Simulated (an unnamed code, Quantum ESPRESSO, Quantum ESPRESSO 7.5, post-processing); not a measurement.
## Mo(100), 5 layers against a metal electrode

Wanted: the capacitance of Mo(100), 5 layers by the effective screening medium.

Main program and level: Quantum ESPRESSO 7.5; plane-wave DFT, PBE, GBRV ultrasoft pseudopotentials (geometry by the unnamed code with PAW datasets; geometry under PBE).

The experiments to compare with:

“Anisotropic work function of elemental crystals” (2019, arxiv:1902.07811) quotes from earlier work for Mo (clean (100) face, which reconstructs): work function (clean (100) face, which reconstructs) 4.45 eV.

Report form: the programs' logs are mostly left out.

## (1) Set-up

The cell holds 5 atoms: 5 Mo. Cell: a = 3.150 Å, b = 3.150 Å, c = 21.300 Å, α = 90.0°, β = 90.0°, γ = 90.0°. It derives from Mo. Vacuum lies along c.

## (2) Relaxation with the unnamed code

A relaxation in the unnamed code fixes the structure of this slab for the runs on it.

The input, input.yaml:

```yaml
crystal:
  lattice:
    - [3.15, 0.0, 0.0]
    - [0.0, 3.15, 0.0]
    - [0.0, 0.0, 21.3]
  atoms:
    - { symbol: Mo, position: [0.0, 0.0, 0.3521126761] }
    - { symbol: Mo, position: [0.5, 0.5, 0.426056338] }
    - { symbol: Mo, position: [0.0, 0.0, 0.5] }
    - { symbol: Mo, position: [0.5, 0.5, 0.573943662] }
    - { symbol: Mo, position: [0.0, 0.0, 0.6478873239] }
kpoints:
  mp_grid: { grid: [8, 8, 1] }
hamiltonian:
  xc: pbe
scf:
  occupations: { method: fermi_dirac, width: 0.1 }
  convergence: { dr2_threshold: 1.0e-08 }
efield:
  axis: 3
  dipole_correction: true
  ramp_position: 0.97
  ramp_width: 0.04
relax:
  f_tol: 0.01
  constraints: [{ sites: [0, 1, 2] }]
output:
  write_potential: true
  write_density: true
  volumetric_format: npy
```

Launch:

```bash
$ dft run input.yaml --threads 4 --pin off --max-ram 8192MiB --backend cpu --events-out ev --progress --plain --runs-dir out
```

It took 14 s on 4 threads of Arm Neoverse V1, shared host; peak memory 0.6 GiB; 52 s of CPU time.

Relaxation path:

```
step  energy less that of the first step (eV)  largest force component (eV/Å)
   1                                   0.0000                          1.3043
   2                                  -0.0867                          1.0432
   3                                  -0.1328                          0.0331
   4                                  -0.1328                          0.0025
```

The atoms that moved most (Å):

```
atom     dx     dy      dz  length
 Mo5  0.000  0.000  -0.123   0.123
 Mo4  0.000  0.000   0.059   0.059
```

The relaxation lowers the energy by 27 meV an atom. Held were the atoms numbered 1, 2 and 3; the forces quoted are those on the free ones.

This step gave:

- free energy: -24776.0102 eV
- energy at zero smearing: -24775.9069 eV
- smearing term TS: 0.2065 eV
- Fermi energy: 5.386 eV
- symmetry operations: 8
- work function of the upper face: 3.901 eV
- work function of the lower face: 3.970 eV
- dipole along the normal: 0.003755 e·Å

## (3) Self-consistent run: charge -0.0298 e

ESM with bc3 puts vacuum below and a metal electrode at the cell's upper end, z = c/2, which holds the counter charge and sets the zero of potential. tot_charge counts missing electrons, so a negative value adds electrons. The energies and forces that the log prints for charged cells are not used here.

Level of this step: plane-wave DFT, PBE, GBRV ultrasoft pseudopotentials (Quantum ESPRESSO 7.5).

The input, q0.in:

```
&control
  prefix = 'q0'
  outdir = './out'
  pseudo_dir = './pseudo'
  calculation = 'scf'
  tprnfor = .true.
/
&system
  ibrav = 0
  nat = 5
  ntyp = 1
  ecutwfc = 40
  ecutrho = 200
  occupations = 'smearing'
  smearing = 'mv'
  degauss = 0.02
  assume_isolated = 'esm'
  esm_bc = 'bc3'
  tot_charge = -0.0298
/
&electrons
  conv_thr = 1e-08
  mixing_beta = 0.4
  electron_maxstep = 120
  mixing_mode = 'local-TF'
/
ATOMIC_SPECIES
  Mo  95.9500  mo_pbe_v1.uspp.F.UPF
CELL_PARAMETERS angstrom
  3.15000000000000 0.00000000000000 0.00000000000000
  0.00000000000000 3.15000000000000 0.00000000000000
  0.00000000000000 0.00000000000000 21.30000000000000
ATOMIC_POSITIONS crystal
  Mo  0.000000000000 0.000000000000 -0.074570677189
  Mo  0.500000000000 0.500000000000 -0.000627015289
  Mo  0.000000000000 0.000000000000 0.073316646711
  Mo  0.500000000000 0.500000000000 0.150047345397
  Mo  0.000000000000 0.000000000000 0.215415747611
K_POINTS automatic
  8 8 1 0 0 0
```

Launch:

```bash
$ OMP_NUM_THREADS=1 mpirun -n 4 pw.x -nk 4 -in q0.in > q0.out
```

Read from the output:

| Quantity | Value |
| --- | --- |
| Fermi energy | -1.910 eV |
| vacuum line at the lower end of the cell, over the Fermi level | 3.983 eV |
| slope of the potential above | -0.5375 eV/Å |
| vacuum line at the upper end of the cell, over the Fermi level | 1.913 eV |

The potential energy, planar mean oscillates, so the rows of the table below give means over windows of 1.56 Å about each position, cut where the curve ends. Its maxima inside the range that stand out by 2 % of the span (Å: eV): -0.8: -7.98, 0.8: -8.41, 2.3: -7.57, 3.9: -12.0, 7.1: 3.55. Its minima: -1.6: -23.5, 0.0: -24.0, 1.6: -24.1, 3.2: -24.2, 4.5: -23.8.

Electrostatic potential energy of an electron; zero at the Fermi level. Table of potential energy, planar mean by z; means over each step:

z (Å), potential energy, planar mean (eV) and a bar from the least value:
```
    -9.87        4.0 ##############################
    -8.31        4.0 ##############################
    -6.75        4.0 ##############################
    -5.19        3.9 ##############################
    -3.63        3.3 #############################
    -2.07      -11.4 #########
    -0.51      -15.9 ###
     1.05      -16.2 ###
     2.61      -15.5 ####
     4.17      -18.1 
     5.73       -1.3 #######################
     7.29        3.5 #############################
     8.85        2.9 ############################
    10.41        2.2 ############################
```

Routines nest. By routine:

```
     routine  calls
       PWSCF      1
   electrons      1
     c_bands     52
     cegterg    209
       h_psi   1447
        fftw  55530
    vloc_psi   1447
     mix_rho     52
    sum_band     52
        ffts   6332
      calbec   1671
  add_vuspsi   1447
       s_psi   1447
h_psi:calbec   1447
```

The run needed 52 iterations to bring the estimated error under 1e-08 Ry.

Inside the slab this potential holds the local part of the pseudopotentials, which can be repulsive at the nuclei; only its value in the vacuum has a meaning of its own.

Gauss's law asks for a slope of 180.95 q/A = -0.543 eV/Å in the gap; the run gives -0.538.

## (4) SCF with pw.x: charge -0.0149 e

The charge is stepped; where the run before has converged, its density is the start.

q1.in is the input of step 3 with these lines changed:

```diff
@@ -1,3 +1,3 @@
 &control
-  prefix = 'q0'
+  prefix = 'q1'
   outdir = './out'
@@ -18,3 +18,3 @@
   esm_bc = 'bc3'
-  tot_charge = -0.0298
+  tot_charge = -0.0149
 /
@@ -25,2 +25,3 @@
   mixing_mode = 'local-TF'
+  startingpot = 'file'
 /
```

Launch:

```bash
$ cp -r out/q0.save out/q1.save
$ OMP_NUM_THREADS=1 mpirun -n 4 pw.x -nk 4 -in q1.in > q1.out
```

Read from the output:

- Fermi energy: -2.887 eV
- vacuum line at the lower end of the cell, over the Fermi level: 3.981 eV
- slope of the potential above: -0.2688 eV/Å
- vacuum line at the upper end of the cell, over the Fermi level: 2.889 eV

The electrode's potential over the Fermi level goes from 1.913 to 2.889 eV, the far face's from 3.983 to 3.981 eV.

## (5) Self-consistent run

q2.in is the input of step 4 with these lines changed:

```diff
@@ -1,3 +1,3 @@
 &control
-  prefix = 'q1'
+  prefix = 'q2'
   outdir = './out'
@@ -18,3 +18,3 @@
   esm_bc = 'bc3'
-  tot_charge = -0.0149
+  tot_charge = 0.0
 /
```

Launch:

```bash
$ cp -r out/q1.save out/q2.save
$ OMP_NUM_THREADS=1 mpirun -n 4 pw.x -nk 4 -in q2.in > q2.out
```

Read from the output:

| Item | Value |
| --- | --- |
| Fermi energy | -3.913 eV |
| vacuum line at the lower end of the cell, over the Fermi level | 3.978 eV |
| slope of the potential above | 7.15e-4 eV/Å |
| vacuum line at the upper end of the cell, over the Fermi level | 3.913 eV |

The run needed 30 iterations to bring the estimated error under 1e-08 Ry.

The electrode's potential over the Fermi level goes from 2.889 to 3.913 eV, the far face's from 3.981 to 3.978 eV.

## (6) Self-consistent run: charge 0.0149 e

q3.in is the input of step 5 with these lines changed:

```diff
@@ -1,3 +1,3 @@
 &control
-  prefix = 'q2'
+  prefix = 'q3'
   outdir = './out'
@@ -18,3 +18,3 @@
   esm_bc = 'bc3'
-  tot_charge = 0.0
+  tot_charge = 0.0149
 /
```

Launch:

```bash
$ cp -r out/q2.save out/q3.save
$ OMP_NUM_THREADS=1 mpirun -n 4 pw.x -nk 4 -in q3.in > q3.out
```

This step gave:

```
Fermi energy                                                   : -4.98 eV
vacuum line at the lower end of the cell, over the Fermi level : 3.981 eV
slope of the potential above                                   : 0.2707 eV/Å
vacuum line at the upper end of the cell, over the Fermi level : 4.979 eV
```

The electrode's potential over the Fermi level goes from 3.913 to 4.979 eV, the far face's from 3.978 to 3.981 eV.

## (7) Ground state: charge 0.0298 e

q4.in is the input of step 6 with these lines changed:

```diff
@@ -1,3 +1,3 @@
 &control
-  prefix = 'q3'
+  prefix = 'q4'
   outdir = './out'
@@ -18,3 +18,3 @@
   esm_bc = 'bc3'
-  tot_charge = 0.0149
+  tot_charge = 0.0298
 /
```

Launch:

```bash
$ cp -r out/q3.save out/q4.save
$ OMP_NUM_THREADS=1 mpirun -n 4 pw.x -nk 4 -in q4.in > q4.out
```

Numbers from this step:

| Quantity | Value |
| --- | --- |
| Fermi energy | -6.083 eV |
| vacuum line at the lower end of the cell, over the Fermi level | 3.974 eV |
| slope of the potential above | 0.5408 eV/Å |
| vacuum line at the upper end of the cell, over the Fermi level | 6.081 eV |

The electrode's potential over the Fermi level goes from 4.979 to 6.081 eV, the far face's from 3.981 to 3.974 eV.

## (8) Ground state: charge 0.0595 e

q5.in is the input of step 7 with these lines changed:

```diff
@@ -1,3 +1,3 @@
 &control
-  prefix = 'q4'
+  prefix = 'q5'
   outdir = './out'
@@ -18,3 +18,3 @@
   esm_bc = 'bc3'
-  tot_charge = 0.0298
+  tot_charge = 0.0595
 /
```

Launch:

```bash
$ cp -r out/q4.save out/q5.save
$ OMP_NUM_THREADS=1 mpirun -n 4 pw.x -nk 4 -in q5.in > q5.out
```

Read from the output:

```
Fermi energy                                                   : -8.375 eV
vacuum line at the lower end of the cell, over the Fermi level : 3.976 eV
slope of the potential above                                   : 1.079 eV/Å
vacuum line at the upper end of the cell, over the Fermi level : 8.372 eV
```

The electrode's potential over the Fermi level goes from 6.081 to 8.372 eV, the far face's from 3.974 to 3.976 eV.

Gauss's law asks for a slope of 180.95 q/A = 1.085 eV/Å in the gap; the run gives 1.079.

Each curve counts from the Fermi level of its own run.

The potential energy (potential at -0.0298 e) oscillates, so the rows of the table below give means over windows of 1.56 Å about each position, cut where the curve ends. Its maxima inside the range that stand out by 2 % of the span (Å: eV): -0.8: -7.98, 0.8: -8.41, 2.3: -7.57, 3.9: -12.0, 7.1: 3.55. Its minima: -1.6: -23.5, 0.0: -24.0, 1.6: -24.1, 3.2: -24.2, 4.5: -23.8.

The runs together. Table of potential energy by z; means over each step:

```
z (Å)  potential at -0.0298 e (eV)  potential at -0.0149 e (eV)  potential at 0 e (eV)  potential at 0.0149 e (eV)  potential at 0.0298 e (eV)  potential at 0.0595 e (eV)
-9.87                         3.98                         3.98                   3.98                        3.98                        3.97                        3.98
-8.31                         3.98                         3.98                   3.98                        3.98                        3.97                        3.98
-6.75                         3.98                         3.98                   3.98                        3.98                        3.97                        3.97
-5.19                         3.95                         3.95                   3.95                        3.95                        3.94                        3.95
-3.63                         3.28                         3.28                   3.28                        3.28                        3.27                        3.28
-2.07                        -11.4                        -11.4                  -11.4                       -11.4                       -11.4                       -11.4
-0.51                        -15.9                        -15.9                  -15.9                       -15.9                       -15.9                       -15.9
 1.05                        -16.2                        -16.2                  -16.2                       -16.2                       -16.2                       -16.2
 2.61                        -15.5                        -15.5                  -15.5                       -15.5                       -15.5                       -15.5
 4.17                        -18.1                        -18.1                  -18.1                       -18.1                       -18.1                       -18.1
 5.73                        -1.26                        -1.28                  -1.29                       -1.31                       -1.31                       -1.31
 7.29                         3.45                         3.59                   3.75                        3.94                        4.15                        4.66
 8.85                         2.87                         3.37                   3.91                        4.49                        5.10                        6.42
10.41                         2.22                         3.04                   3.91                        4.83                        5.78                        7.76
```

## (9) Potential against charge, and the capacitance

Numbers from this step:

* mean capacitance (straight-line fit): 2.228 μF/cm²
* effective gap ε₀/C: 3.975 Å

Electrode's potential less the Fermi level against charge of the slab:

```
charge of the slab (1e13 e/cm²)  electrode's potential less the Fermi level (eV)
                          -3.00                                             1.91
                          -1.50                                             2.89
                           0.00                                             3.91
                           1.50                                             4.98
                           3.00                                             6.08
                           6.00                                             8.37
```

Table of differential capacitance by charge of the slab:

```
charge of the slab (1e13 e/cm²)  differential capacitance (μF/cm²)
                          -2.25                               2.46
                          -0.75                               2.35
                           0.75                               2.26
                           2.25                               2.18
                           4.50                               2.09
```

## (10) Self-consistent run: constant Fermi level -5.0 eV

GC-SCF turns the question round: the Fermi level is set (gcscf_mu, against the electrode) and the charge is found.

mu0.in is the input of step 8 with these lines changed:

```diff
@@ -1,3 +1,3 @@
 &control
-  prefix = 'q5'
+  prefix = 'mu0'
   outdir = './out'
@@ -18,10 +18,14 @@
   esm_bc = 'bc3'
-  tot_charge = 0.0595
+  lgcscf = .true.
+  gcscf_mu = -5.0
+  gcscf_conv_thr = 0.001
 /
 &electrons
-  conv_thr = 1e-08
-  mixing_beta = 0.4
-  electron_maxstep = 120
-  mixing_mode = 'local-TF'
-  startingpot = 'file'
+  conv_thr = 1e-09
+  mixing_beta = 0.2
+  electron_maxstep = 160
+  mixing_mode = 'TF'
+  diagonalization = 'rmm-davidson'
+  diago_rmm_conv = .false.
+  diago_full_acc = .true.
 /
```

Launch:

```bash
$ OMP_NUM_THREADS=1 mpirun -n 4 pw.x -nk 4 -in mu0.in > mu0.out
```

Read from the output:

```
Fermi energy                                                   : -5.000 eV
charge found by GC-SCF                                         : 0.01520 e
vacuum line at the lower end of the cell, over the Fermi level : 3.970 eV
slope of the potential above                                   : 0.2761 eV/Å
vacuum line at the upper end of the cell, over the Fermi level : 4.999 eV
```

The potential energy, planar mean oscillates, so the rows of the table below give means over windows of 1.55 Å about each position, cut where the curve ends. Its maxima inside the range that stand out by 2 % of the span (Å: eV): -0.8: -7.99, 0.8: -8.42, 2.3: -7.57, 3.9: -12.0. Its minima: -1.6: -23.5, 0.0: -24.0, 1.6: -24.1, 3.2: -24.2, 4.5: -23.8.

Electrostatic potential energy of an electron; zero at the Fermi level. The potential energy, planar mean by z; means over each step:

z (Å), potential energy, planar mean (eV) and a bar from the least value:
```
    -9.88        4.0 #############################
    -8.32        4.0 #############################
    -6.77        4.0 #############################
    -5.22        3.9 #############################
    -3.67        3.3 ############################
    -2.12      -10.7 ##########
    -0.57      -15.8 ###
     0.98      -16.1 ###
     2.53      -15.3 ####
     4.08      -18.4 
     5.63       -2.7 ####################
     7.18        3.9 #############################
     8.73        4.5 ##############################
    10.28        4.8 ##############################
```

Gauss's law asks for a slope of 180.95 q/A = 0.277 eV/Å in the gap; the run gives 0.276.

## (11) SCF with pw.x: constant Fermi level -6.0 eV

mu1.in is the input of step 10 with these lines changed:

```diff
@@ -1,3 +1,3 @@
 &control
-  prefix = 'mu0'
+  prefix = 'mu1'
   outdir = './out'
@@ -19,3 +19,3 @@
   lgcscf = .true.
-  gcscf_mu = -5.0
+  gcscf_mu = -6.0
   gcscf_conv_thr = 0.001
```

Launch:

```bash
$ OMP_NUM_THREADS=1 mpirun -n 4 pw.x -nk 4 -in mu1.in > mu1.out
```

Numbers from this step:

| Quantity | Value |
| --- | --- |
| Fermi energy | -6.000 eV |
| charge found by GC-SCF | 0.02872 e |
| vacuum line at the lower end of the cell, over the Fermi level | 3.971 eV |
| slope of the potential above | 0.5213 eV/Å |
| vacuum line at the upper end of the cell, over the Fermi level | 5.998 eV |

Gauss's law asks for a slope of 180.95 q/A = 0.524 eV/Å in the gap; the run gives 0.521.

[end of part 1 of 2]

[Logs are printed without paths, hosts, clocks, repeated set-up lines and the standing remarks that a program may print on its own settings, such as how far it seeks lower states.]

[Hosts, paths, dates, database ids (printed as entryN), source tags and the programs' standing remarks are cut or masked in the printed files.]

[Maps of the electrostatic potential energy from the unnamed code leave out the sawtooth potential of an applied field or a dipole correction, so their vacuum need not be flat; planar profiles and work functions include it.]
